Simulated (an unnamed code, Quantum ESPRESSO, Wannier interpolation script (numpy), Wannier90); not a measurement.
# Spin Hall response of NaTiO2, part 2 of 2

Wanted: a Wannier model of NaTiO2 with spin–orbit coupling and its spin Hall conductivity.

unnamed code; PBE with U = 3 eV on Ti, plane waves, spinors with spin–orbit coupling; Wannier interpolation.

So far. Step 2 (The state with spin–orbit coupling): The moments are lost.

### 3. The Wannier set

Level of this step: PBE+U plane-wave DFT on spinors with spin-orbit coupling, norm-conserving fully relativistic potentials; Wannier functions (unnamed code).

Hall sums need up to millions of k-points, far too many to solve directly. Wannier functions carry the Hamiltonian from a coarse mesh to any point. States in the frozen window are kept exactly on the mesh, and the wide outer window gives the s and p orbitals states to project on.

Trial orbitals: Ti 4s, Ti 3d, O 2s and O 2p (28 spinor functions). The windows are counted from the Fermi energy of the run before: outer to 12.7 eV above it, frozen to 2.6 eV.

Contents of input.yaml:

```yaml
crystal:
  lattice:
    - [1.50659145, 0.8698309792, 5.3990454898]
    - [-1.50659145, 0.8698309792, 5.3990454898]
    - [0.0, -1.7396619585, 5.3990454898]
  atoms:
    - { symbol: Na, position: [0.0, 0.0, 0.0] }
    - { symbol: Ti, position: [0.5, 0.5, 0.5], spin: 1.0, spin_axis: [0.0, 0.0, 1.0] }
    - { symbol: O, position: [0.76380361, 0.76380361, 0.76380361] }
    - { symbol: O, position: [0.23619639, 0.23619639, 0.23619639] }
kpoints:
  mp_grid: { grid: [7, 7, 7] }
scf:
  occupations: { method: fermi_dirac, width: 0.05 }
  n_extra_bands: 13
  max_iter: 120
hamiltonian:
  xc: pbe
  pseudopotentials: { kind: nc_fr }
  hubbard: { sites: [{ species: Ti, l: d, u_eff: 3.0 }] }
magnetization:
  noncollinear: true
  spin_orbit: true
basis:
  ecutwfc: 840.0
checkpoint:
  read: ck
  post_process_only: true
output:
  wannier:
    kmesh: [4, 4, 4]
    projections:
      - { species: Ti, l: s, shell: 4 }
      - { species: Ti, l: d, shell: 3 }
      - { species: O, l: s, shell: 2 }
      - { species: O, l: p, shell: 2 }
    seedname: w
    disentanglement: { window: [-8.66, 24.34], frozen_window: [-8.66, 14.24] }
```

The run is started by

```console
dft run input.yaml --threads 4 --pin off --max-ram 9216MiB --backend cpu --events-out ev --progress --plain --runs-dir out
```

Numbers of over 12 decimals in the logs are rounded to 6 here.

Log:

```text
[...]
davidson cushion auto → off  (block headroom 13 ≥ Hubbard manifold empty extent 8; pin scf.eigensolver.cushion to override)
Crystal: 4 atoms, lattice volume = 42.452 Å³
Basis set: ecut = 840 eV, 2335 PW (Γ), FFT grids on a1−a3, a2−a3, a3
Bands: 46, of which v1, the nominal top of the filled ones, is band 33 counted from 1 (32 counted from 0)
Symmetry: 6 space group operations + 6 with time reversal
[...]
k-points: 44 of 343 (time reversal used)
Projection manifold: j_resolved (fully-relativistic pseudo-atomic orbitals)
[...]
Stability of the state it starts from, as read at its close in the noncollinear treatment: not read negative (Ritz values of 1 − χ₀K, real part plus size of imaginary part, from 0.066 to 0.11, by its mixing steps under the symmetry group of the SCF that read it)
Starting moments: Σ|m| = 1 μB on 1 of 4 sites; this step starts from the density that it was given
[...]
NSCF: frozen V_eff on 44 k-points
SCF 1: post-processed at a frozen density
[...]
WARN: eigensolver did not converge in 8 slots of this pass, the one above among them; of largest residual over every band (k=14): 2 band(s) unlocked (lowest unlocked band 44, counted from 0; max residual 2.70e-3 eV among the unlocked bands, 2.70e-3 eV over every band); of lowest unlocked band (k=2): band 42
the Wannier pass solved 16 of the 64 points of its mesh, and has the states at the others by symmetry: states obtained by the crystal's operations at points that were solved too leave a residual of 4.55e-13 eV (read by the count's bands and the next), within 1.11e-5 eV
[...]
post-processed at a frozen density (a non-self-consistent diagonalisation pass)
Frozen density: held to its close (this run's Kohn–Sham map moves it by 1.000 times the closing residual that it is held to, a close tighter than 2.5e-8 e/Å³ being held as that figure; up to 4 times is held)
Magnetization: |M| = 0.0091 μB,  M = (+0.0000, -0.0000, +0.0091) μB
Absolute magnetization: 1.0080 μB (∫|m|)
  site 0: m = (+0.0000, +0.0000, -0.0000) μB, |m| = 0.0000 μB  (R = 0.97 Å)
  site 1: m = (-0.0000, -0.0000, +0.0065) μB, |m| = 0.0065 μB  (R = 0.85 Å)
  site 2: m = (+0.0000, +0.0000, -0.0000) μB, |m| = 0.0000 μB  (R = 0.85 Å)
  site 3: m = (+0.0000, +0.0000, -0.0000) μB, |m| = 0.0000 μB  (R = 0.85 Å)
Free energy (F): -3761.489716 eV
[...]
Internal energy: -3761.489716 eV  (E = F + TS)
E sigma→0 (E₀):  -3761.489716 eV
Entropy (-TS):   -0.000000 eV (-0.000 meV/atom)
Fermi energy:    11.632882 eV
[...]
--- Hubbard shell moments (per corrected site; Tr N, ν in electrons; μ in μ_B) ---
[...]
--- Band table (eV; the first three rows and the last of 44) ---
  k-point 0: bands = [... 29 lower, 8.2336, 8.2471, 8.2705, 9.8327, 13.0309, 13.0413, 13.3162, 13.3163, ... 9 higher]
  k-point 1: bands = [... 29 lower, 7.9721, 7.9743, 8.0256, 10.1369, 13.0790, 13.0962, 13.4156, 13.4428, ... 9 higher]
  k-point 2: bands = [... 29 lower, 7.6290, 7.7426, 7.7570, 10.4082, 12.7626, 13.1126, 13.8394, 13.8789, ... 9 higher]
  k-point 43: bands = [... 29 lower, 7.4243, 7.8557, 7.9620, 10.1058, 13.0484, 13.0738, 13.4784, 13.5360, ... 9 higher]
```

Run time: 31 s. Hardware: 4 threads of Arm Neoverse V1, shared host; peak memory 0.82 GiB.

The run warns that some states missed the solver's threshold; the test on the path below shows whether that reached the model.

The run wrote the overlaps, projections and energies for the next step.

### 4. Sums over the zone

The spin Berry curvature peaks sharply where spin–orbit coupling splits states near the Fermi energy, so the sum is repeated on finer meshes, and a temperature smooths the occupation step.

A script picks the subspace from the projections, lowers the spread by a short descent, and takes spin and orbital operators from the orthonormalised projections. Pairs of states closer than 0.02 eV are damped in the spin and orbital sums (the key broadening serves the optics alone). Meshes are rounded to multiples of the Wannier mesh, and the results are averaged over the point group, which imposes its zeros and equalities. The tops of the windows are set anew from the energies on the Wannier mesh. Vectors are given as (σ_yz, σ_zx, σ_xy). The axis is that of the majority spin, which the programs print as a positive magnetization (up less down electrons); the magnetic moment of electrons points against their spin, so papers that count along it give the other sign.

Contents of berry.in:

```
seed = w
model = projections
fermi_energy = 11.63668
temperature = 300
threads = 4
meshes = 24 24 24  56 56 56  80 80 80
reduce_mesh = true
outer_window = -8.66 23.55
frozen_window = -8.66 14.24
subspace_iterations = 15
spread_steps = 150
start = atomic
broadening = 0.05
bands_file = bands.tsv
path = 0 0 0  0.5 0.5 0.5  0.81602941 0.18397059 0.5  0.5 -0.18397059 0.18397059  0.5 -0 -0  0 0 0
check_window = 2.1
```

The run is started by

```console
python berry.py berry.in
```

Log:

```text
Wannier interpolation of Berry-phase quantities

 bands 52, functions 28, k-points 64 (4 4 4), neighbours 8
 states in the outer window: 32 to 35; frozen: 20 to 24
 subspace: Omega_I = 22.3835 A^2 after 15 iterations; least singular value of the projections 1.72e-01; spread descent 150 steps; share on the trial orbitals 0.9908
 total spread 30.2854 A^2
   n      centre (A)                     spread (A^2)
   1    0.0002   -0.0001    8.0987     4.5822
   2    0.0000    0.0000    8.0986     4.5908
   3    0.0000    0.0000    8.0986     1.2613
   4    0.0000    0.0000    8.0986     1.2711
   5    0.0000    0.0000    8.0986     0.7083
   6    0.0000    0.0000    8.0986     0.7091
[...]
sums are averaged over 24 operations of the point group (12 with time reversal)

 bands on the path within 2.1 eV of the Fermi level: miss against the run's own, r.m.s. 83.5 meV, largest 245 meV (591 levels)
 model ready after 8 s

 anomalous Hall conductivity at the Fermi level (S/cm)
   mesh            T = 0: yz          zx          xy    |  T: yz          zx          xy       seconds   points summed
   24   24   24          0.0         0.0         0.0  |         0.0         0.0         0.0       5.6     13824
   56   56   56          0.0         0.0         0.0  |         0.0         0.0         0.0       7.4     18432
   80   80   80          0.0         0.0         0.0  |         0.0         0.0         0.0      19.4     49984
 mesh 24 24 24: spin Hall z:xy x:yz y:zx     -21.3      -0.2       0.0; orbital    -182.5    -244.9    -477.7; Nernst   0.000   0.000   0.000
 mesh 56 56 56: spin Hall z:xy x:yz y:zx     -21.4      -0.2       0.0; orbital    -182.4    -244.9    -477.7; Nernst   0.000   0.000   0.000
 mesh 80 80 80: spin Hall z:xy x:yz y:zx     -21.4      -0.2       0.0; orbital    -182.4    -244.9    -477.7; Nernst   0.000   0.000   0.000
 largest part removed by the averaging on the shifted mesh 24 24 24 (noise of model and mesh): ahc 0, shc 0, ohc 1

 at the Fermi level, T = 300 K: states below 17.000, density of states 0.000 /eV a cell
[...]
plasma energies xx yy zz (eV):    0.000    0.000    0.000
[...]
spin Hall conductivity ((hbar/e) S/cm); rows current, columns field
   x         0.3        0.0        0.0
             0.0       -0.3       -0.2
             0.0        0.0        0.0
   y         0.0       -0.3        0.2
            -0.3        0.0        0.0
             0.0        0.0        0.0
   z         0.0      -21.4        0.0
            21.4        0.0        0.0
             0.0        0.0        0.0
 orbital (atom-centred) Hall conductivity ((hbar/e) S/cm); rows current, columns field
   x        66.1        0.0        0.0
             0.0      -66.1     -244.9
             0.0      477.7        0.0
   y         0.0      -66.1      244.9
           -66.1        0.0        0.0
          -477.7        0.0        0.0
   z         0.0     -182.4        0.0
           182.4        0.0        0.0
             0.0        0.0        0.0
[...]
done after 41 s
```

Wall time 41 s (4 threads); peak memory 0.24 GiB; 2.3 min of CPU time.

The model misses the run's bands near the Fermi energy by more than 50 meV r.m.s. or 400 meV, so its sums are not taken as properties.

Read from the output:

```
least singular value of the projections            : 0.1723
miss along the path near the Fermi energy, r.m.s.  : 0.08347 eV
miss along the path near the Fermi energy, largest : 0.2450 eV
```

### 5. Results

```yaml
hall_conductivities: none obtained
```

In words: No Hall value is taken from this chain: the model missed its limits, as told above.

[Logs and program files are shortened in this print: banners, set-up blocks, solver, clock and traceback lines can be left out without a mark of their own.]

[Logs are printed without paths, hosts, clocks, repeated set-up lines and the standing remarks that a program may print on its own settings, such as how far it seeks lower states.]

[Hosts, paths, dates, database ids (printed as entryN), source tags and the programs' standing remarks are cut or masked in the printed files.]

[Where a cell is said to come from a database of computed structures, the database is the Materials Project.]

[Lattice constants of own cells that a recipe calls measured were typed without a cited source.]

[This study's Quantum ESPRESSO runs used version 7.5.]
